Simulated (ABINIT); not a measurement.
# MgTe (Fm-3m): G0W0 with ABINIT, start to end, part 3 of 3

Wanted: ground state, empty states, screening and self-energy for MgTe (Fm-3m).

ABINIT 10.8.3; LDA and many-body steps on it, plane waves. Known limits of the many-body steps: not at the basis limit; no spin-orbit coupling; coarse k mesh.

So far. Step 3 (Bands along the symmetry lines): The gap is 0.351 eV, −0.005 eV from the run before at this level. Step 4 (Empty states on the mesh, 4×4×4 mesh, 88 bands): On this mesh the gap is 0.356 eV.

## Step 5: Screening, 4×4×4 mesh, 80 bands, screening to 130.6 eV

The RPA dielectric matrix is built and inverted for each q.

This step: RPA screening on LDA, plane waves, norm-conserving pseudopotentials.

File run.abi:

```
acell 3*1.0 Angstrom
rprim 
  -0.000000000000 2.972395220000 2.972395220000
  2.972395220000 0.000000000000 2.972395220000
  2.972395220000 2.972395220000 0.000000000000
ntypat 2
znucl 12 52
natom 2
typat 1 2
xred 
  0.000000000000 0.000000000000 0.000000000000
  0.500000000000 0.500000000000 0.500000000000
pp_dirpath "pseudos"
pseudos "Mg.upf, Te.upf"
ecut 39
ngkpt 4 4 4
nshiftk 1
shiftk 0 0 0
kptopt 1
chksymbreak 0
istwfk *1
occopt 1
irdwfk 1
optdriver 3
nband 80
ecuteps 4.8
inclvkb 2
awtr 1
symchi 1
indata_prefix "in"
outdata_prefix "out"
tmpdata_prefix "tmp"
```

Launch:

```console
OMP_NUM_THREADS=1 mpirun -n 8 abinit run.abi > log
```

Numbers of over 12 decimals in the logs are rounded to 6 here.

Log:

```text
.Version 10.8.3 of ABINIT. v10.8.2 released Aug 2026.

 Symmetries : space group Fm -3 m (#225); Bravais cF (face-center cubic)
[... echo of the input left out ...]
== DATASET  1 ==================================================================
-   mpi_nproc: 8, omp_nthreads: 1 (-1 if OMP is not activated)

--- !DatasetInfo
iteration_state: {dtset: 1, }
dimensions: {natom: 2, nkpt: 8, mband: 80, nsppol: 1, nspinor: 1, nspden: 1, mpw: 4156, }
cutoff_energies: {ecut:  39.0, pawecutdg:  -1.0, }
electrons: {nelect:   3.40000000E+01, charge:   0.00000000E+00, occopt:   1.00000000E+00, tsmear:   1.00000000E-02, }

 SCREENING: Calculation of the susceptibility and dielectric matrices

 Based on a program developped by R.W. Godby, V. Olevano, G. Onida, and L. Reining.
 Incorporated in ABINIT by V. Olevano, G.-M. Rignanese, and M. Torrent.
.Using double precision arithmetic ; gwpc =  8

[... cell and pseudopotentials left out ...]
--------------------------------------------------------------------------------

 ==== K-mesh for the wavefunctions ====
 Number of points in the irreducible wedge :     8
[... list of points left out ...]
 Together with 48 symmetry operations and time-reversal symmetry
 yields    64 points in the full Brillouin Zone.

 ==== Q-mesh for the screening function ====
 Number of points in the irreducible wedge :     8
[... list of points left out ...]
 Together with 48 symmetry operations and time-reversal symmetry
 yields    64 points in the full Brillouin Zone.

 setmesh: FFT mesh size selected  =    30x   30x   30
          total number of points  =        27000

 vcoul_init : cutoff-mode = AUXILIARY_FUNCTION
 q-points for optical limit:   1
     1)      0.000010    0.000020    0.000030

- screening: taking advantage of time-reversal symmetry
- Maximum band index for partially occupied states nbvw = 17
- Remaining bands to be divided among processors   nbcw = 63
- Number of bands treated by each node ~7

 Number of electrons calculated from density =   34.0000; Expected =   34.0000
 average of density, n =  0.095925
 r_s =    1.3552
 omega_plasma =   29.8760 [eV]

 calculating chi0 at frequencies [eV] :
  1    0.000000E+00    0.000000E+00
  2    0.000000E+00    2.987596E+01

--------------------------------------------------------------------------------
  q-point number  1        q = ( 0.000000, 0.000000, 0.000000) [r.l.u.]
--------------------------------------------------------------------------------
[... chi0 elements left out ...]
 For q-point:  0.000010 0.000020 0.000030
  dielectric constant =  13.5595
  dielectric constant without local fields =  15.5287

  Average fulfillment of the sum rule on Im[epsilon] for q-point    1 :     44.30  [%]
[... wings left out ...]
  q-point number  2        q = ( 0.250000, 0.000000, 0.000000) [r.l.u.]
--------------------------------------------------------------------------------
[... chi0 elements left out ...]
  Average fulfillment of the sum rule on Im[epsilon] for q-point    2 :     54.61  [%]

 [... 6 further q-points ...]
```

Run time: 14 s. Hardware: 8 MPI ranks of Arm Neoverse V1, shared host; peak memory 1.5 GiB; 1.9 min of CPU time.

Numbers from this step:

```
ε∞ with local fields, on this mesh, along the program's q direction : 13.56
the same without local fields                                       : 15.53
plasma frequency                                                    : 29.88 eV
plane waves in the screening matrix                                 : 169
```

Local fields lower ε∞ by 13 %. On a Γ-centred mesh this coarse the value itself is usually too large, while a short band sum pulls it down.

## Step 6: Self-energy, 4×4×4 mesh, 80 bands, screening to 130.6 eV

The self-energy is evaluated for the states that the input lists, and the levels follow from it, in one-shot runs by the linearised quasiparticle equation.

This step: G0W0 on LDA, plane waves, norm-conserving pseudopotentials.

run.abi: that of step 5 with these lines changed.

```diff
@@ -23,8 +23,17 @@
 irdwfk 1
-optdriver 3
+optdriver 4
 nband 80
+gwcalctyp 0
+ecutsigx 39
+symsigma 1
+nkptgw 2
+kptgw 
+  0.0000000000 0.0000000000 0.0000000000
+  0.5000000000 0.5000000000 0.0000000000
+bdgw 
+  15 21
+  16 19
 ecuteps 4.8
-inclvkb 2
-awtr 1
-symchi 1
+irdscr 1
+ppmodel 1
 indata_prefix "in"
```

Log:

```text
.Version 10.8.3 of ABINIT. v10.8.2 released Aug 2026.

 Symmetries : space group Fm -3 m (#225); Bravais cF (face-center cubic)
[... echo of the input left out ...]
== DATASET  1 ==================================================================
-   mpi_nproc: 8, omp_nthreads: 1 (-1 if OMP is not activated)

--- !DatasetInfo
iteration_state: {dtset: 1, }
dimensions: {natom: 2, nkpt: 8, mband: 80, nsppol: 1, nspinor: 1, nspden: 1, mpw: 4156, }
cutoff_energies: {ecut:  39.0, pawecutdg:  -1.0, }
electrons: {nelect:   3.40000000E+01, charge:   0.00000000E+00, occopt:   1.00000000E+00, tsmear:   1.00000000E-02, }

 SIGMA: Calculation of the GW corrections

 Based on a program developped by R.W. Godby, V. Olevano, G. Onida, and L. Reining.
 Incorporated in ABINIT by V. Olevano, G.-M. Rignanese, and M. Torrent.
.Using double precision arithmetic ; gwpc =  8

[... cell and pseudopotentials left out ...]
--------------------------------------------------------------------------------

 ==== K-mesh for the wavefunctions ====
 Number of points in the irreducible wedge :     8
[... list of points left out ...]
 Together with 48 symmetry operations and time-reversal symmetry
 yields    64 points in the full Brillouin Zone.

 ==== Q-mesh for screening function ====
 Number of points in the irreducible wedge :     8
[... list of points left out ...]
 Together with 48 symmetry operations and time-reversal symmetry
 yields    64 points in the full Brillouin Zone.

 vcoul_init : cutoff-mode = AUXILIARY_FUNCTION
 q-points for optical limit:   1
     1)      0.000010    0.000020    0.000030
 setmesh: FFT mesh size selected  =    45x   45x   45
          total number of points  =        91125

 Number of electrons calculated from density =   34.0000; Expected =   34.0000
 average of density, n =  0.095925
 r_s =    1.3552
 omega_plasma =   29.8760 [eV]

 === KS Band Gaps ===
  >>>> For spin  1
   Minimum direct gap =   2.0004 [eV], located at k-point      :   0.0000  0.0000  0.0000
   Fundamental gap    =   0.3557 [eV], Top of valence bands at :   0.0000  0.0000  0.0000
                                       Bottom of conduction at :   0.5000  0.5000  0.0000
 SIGMA fundamental parameters:
 PLASMON POLE MODEL  1
 number of plane-waves for SigmaX                 4111
 number of plane-waves for SigmaC and W            169
 number of plane-waves for wavefunctions          4111
 number of bands                                    80
 number of independent spin polarizations            1
 number of spinorial components                      1
 number of k-points in IBZ                           8
 number of q-points in IBZ                           8
 number of symmetry operations                      48
 number of k-points in BZ                           64
 number of q-points in BZ                           64
 number of frequencies for dSigma/dE                 9
 frequency step for dSigma/dE [eV]                0.25
 number of omega for Sigma on real axis              0
 max omega for Sigma on real axis  [eV]           0.00
 zcut for avoiding poles [eV]                     0.10

 EPSILON^-1 parameters (SCR file):
 dimension of the eps^-1 matrix on file            169
 dimension of the eps^-1 matrix used               169
 number of plane-waves for wavefunctions          4111
 number of bands                                    80
 number of q-points in IBZ                           8
 number of frequencies                               2
 number of real frequencies                          1
 number of imag frequencies                          1

 matrix elements of self-energy operator (all in [eV])

 Perturbative Calculation

--- !SelfEnergy_ee
iteration_state: {dtset: 1, }
kpoint     : [   0.000,    0.000,    0.000, ]
spin       : 1
KS_gap     :    2.000
QP_gap     :    3.083
Delta_QP_KS:    1.082
data: !SigmaeeData |
     Band     E0 <VxcDFT>   SigX SigC(E0)      Z dSigC/dE  Sig(E)    E-E0       E
       15   5.424 -13.278 -14.991   1.397   0.794  -0.260 -13.528  -0.250   5.173
       16   5.424 -13.278 -14.991   1.397   0.794  -0.260 -13.528  -0.250   5.173
       17   5.424 -13.278 -14.991   1.397   0.794  -0.260 -13.528  -0.250   5.173
       18   7.424 -12.181  -7.475  -3.673   0.806  -0.241 -11.349   0.832   8.256
       19  11.498  -9.045  -4.337  -4.210   0.802  -0.248  -8.646   0.400  11.898
       20  11.498  -9.045  -4.337  -4.210   0.802  -0.248  -8.646   0.400  11.898
       21  11.498  -9.045  -4.337  -4.210   0.802  -0.248  -8.646   0.400  11.898

--- !SelfEnergy_ee
iteration_state: {dtset: 1, }
kpoint     : [   0.500,    0.500,    0.000, ]
spin       : 1
KS_gap     :    2.163
QP_gap     :    3.069
Delta_QP_KS:    0.906
data: !SigmaeeData |
     Band     E0 <VxcDFT>   SigX SigC(E0)      Z dSigC/dE  Sig(E)    E-E0       E
       16   3.617 -11.998 -14.351   1.800   0.785  -0.275 -12.432  -0.434   3.183
       17   3.617 -11.998 -14.351   1.800   0.785  -0.275 -12.432  -0.434   3.183
       18   5.780 -10.268  -6.452  -3.228   0.803  -0.245  -9.796   0.472   6.251
       19   8.541  -8.367  -4.271  -3.757   0.810  -0.235  -8.093   0.274   8.815

== END DATASET(S) ==============================================================
================================================================================

 -outvars: echo values of variables after computation  --------
           etotal      0.0000000000E+00
            nband          80
             nkpt           8
          spgroup         225
 [... the other variables as echoed above ...]

 Calculation completed.
```

It took 5 s on 8 MPI ranks; peak memory 1.6 GiB.

Numbers from this step:

```yaml
g0w0_gap_on_the_points_computed: 1.078 eV
starting_gap_on_the_mesh: 0.3557 eV
k_of_the_valence_top: 0, 0, 0
k_of_the_conduction_bottom: 0.5, 0.5, 0
z_at_the_valence_top: 0.794
z_at_the_conduction_bottom: 0.803
least_direct_g0w0_gap_on_the_computed_points: 3.068 eV
```

The gap on the mesh goes from 0.36 eV to 1.08 eV, a correction of +0.72 eV.

Limits: finite bands, cutoff and mesh; no spin-orbit coupling; coarse k mesh. v1 is the top filled band, c1 the lowest empty one. The levels before and after the correction (eV, zero at the valence-band top of each column):

|  | conduction bottom | valence top |
| --- | --- | --- |
| Kohn-Sham | 0.36 | 0.00 |
| G0W0 | 1.08 | 0.00 |

|  | level | energy (eV) |
| --- | --- | --- |
| Kohn-Sham | Γ v3-v1 | 0.000 |
| Kohn-Sham | Γ c1 | 2.000 |
| Kohn-Sham | Γ c2-c4 | 6.074 |
| Kohn-Sham | (0.5 0.5 0) v2-v1 | -1.807 |
| Kohn-Sham | (0.5 0.5 0) c1 | 0.356 |
| Kohn-Sham | (0.5 0.5 0) c2 | 3.118 |
| G0W0 | Γ v3-v1 | 0.000 |
| G0W0 | Γ c1 | 3.083 |
| G0W0 | Γ c2-c4 | 6.725 |
| G0W0 | (0.5 0.5 0) v2-v1 | -1.990 |
| G0W0 | (0.5 0.5 0) c1 | 1.078 |
| G0W0 | (0.5 0.5 0) c2 | 3.642 |

## Step 7: Where the time went

Times are wall times on 8 MPI ranks of Arm Neoverse V1, shared host, good to a factor of about two.

| step | time | share | memory (GiB) |
| --- | --- | --- | --- |
| ground state | 8.8 s | 18 % | 0.63 |
| bands along the symmetry lines | 12 s | 24 % | 0.58 |
| empty states on the mesh | 9.9 s | 20 % | 0.58 |
| screening | 14 s | 29 % | 1.5 |
| self-energy | 5 s | 10 % | 1.6 |

## Step 8: Outcome

| Property | Result |
| --- | --- |
| LDA gap | 0.35 eV, indirect |
| G0W0 gap on the mesh | 1.08 eV |
| GW settings | 4×4×4 mesh, 80 bands, screening to 130.6 eV, Godby-Needs plasmon pole |
| known limits | not at the basis limit; no spin-orbit coupling; coarse k mesh |

**Reading.** G0W0 moves the gap on the mesh from 0.36 eV to 1.08 eV (+0.72 eV), with Z of 0.79 and 0.80 at the edges. Local fields lower the RPA ε∞ on this mesh from 15.53 to 13.56; a Γ-centred mesh this coarse tends to raise both, most where the direct gap is narrow, while a short band sum lowers them. Only 2 of the mesh's irreducible points were corrected, so a valley elsewhere could overtake. Bands and cutoff are finite, so the gap is not at the basis limit. The miss can reach some tenths of an eV and take either sign; the mesh is an error of its own. In the G0W0 run levels were corrected at 2 k points alone, so a gap called «on the mesh» is the least over those, and an edge elsewhere would be missed. The 4×4×4 mesh is coarse for this cell, which bears on the long-range parts of exchange and screening. The many-body steps are scalar-relativistic: spin-orbit coupling is not in them.

[Paths, hosts, dates, memory and timing lines, banners, echoed tables and standing remarks are left out of the program output.]

[Logs are printed without paths, hosts, clocks, repeated set-up lines and the standing remarks that a program may print on its own settings, such as how far it seeks lower states.]

[Runs of the session that timed out or met a known fault of the program may be left out.]

[Hosts, paths, dates, database ids (printed as entryN), source tags and the programs' standing remarks are cut or masked in the printed files.]

[G0W0 gaps are taken among the corrected bands and points alone; a level outside them can change the order at an edge.]

[Where the unnamed code stands beside ABINIT at settings called matched, ABINIT's density can come from a denser mesh and the files from another edition; pairs whose starting gaps differed by over 0.03 eV were left out, so agreement reads better than it is.]
